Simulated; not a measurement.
Records of electronic-structure calculations. Some values are withheld and marked by numbers in brackets.

Electron–phonon scattering in Na (Im-3m). The structure is cubic, space group Im-3m (No. 229). The conventional cell has a = 4.193 Å, b = 4.193 Å, c = 4.193 Å, α = 90.00°, β = 90.00°, γ = 90.00°. Nearest to Na lie 8 Na at 3.63 Å. The calculation used DFT PBE, scalar-relativistic, plane waves, PAW, with cutoff 420 eV, 12×12×12 k-mesh, Methfessel-Paxton occupations, smearing width 0.2 eV, 20×20×20 scattering mesh, 4×4×4 q-mesh in one of its runs. The run is PBE, q 4×4×4, k 12×12×12, scattering 20×20×20, the coupling constant λ is 0.19 and the log mean phonon energy ħω_log is 11.2 meV. The states at the Fermi level are 0.236 states/eV/spin/cell and the resistivity at 300 K is [1]. The Drude plasma energy is 5.99 eV. The resistivity times mean free path is 14.1 × 10⁻¹⁶ Ω m², the Hall coefficient at 300 K is -23 × 10⁻¹¹ m³/C and the change between its two finest scattering meshes is λ 4 %, resistivity at 300 K 7 %. The time of that run is 2.1 min. It took 7 runs, 3.1 min in all on 4 threads of Arm Neoverse V1, shared host (the runs of this entry). Rows over the melting point describe no crystal. By the run's own test, which takes the component that moves most, the resistivity at 300 K moves by 7 % between its two finest scattering meshes, so it is not converged. Only scattering by harmonic phonons counts; impurities, grain boundaries and thermal expansion are left out.

Q: Give the missing entries.

[1] resistivity at 300 K (Na (Im-3m)): 3.94 μΩ cm. On the last rung that gave a resistivity at the base settings (q 4×4×4, k 12×12×12, scattering 20×20×20), Na (Im-3m) has λ = 0.19 and a phonon-limited resistivity of 3.94 μΩ cm at 300 K.

[Hosts, paths, dates, database ids (printed as entryN), source tags and the programs' standing remarks are cut or masked in the printed files.]
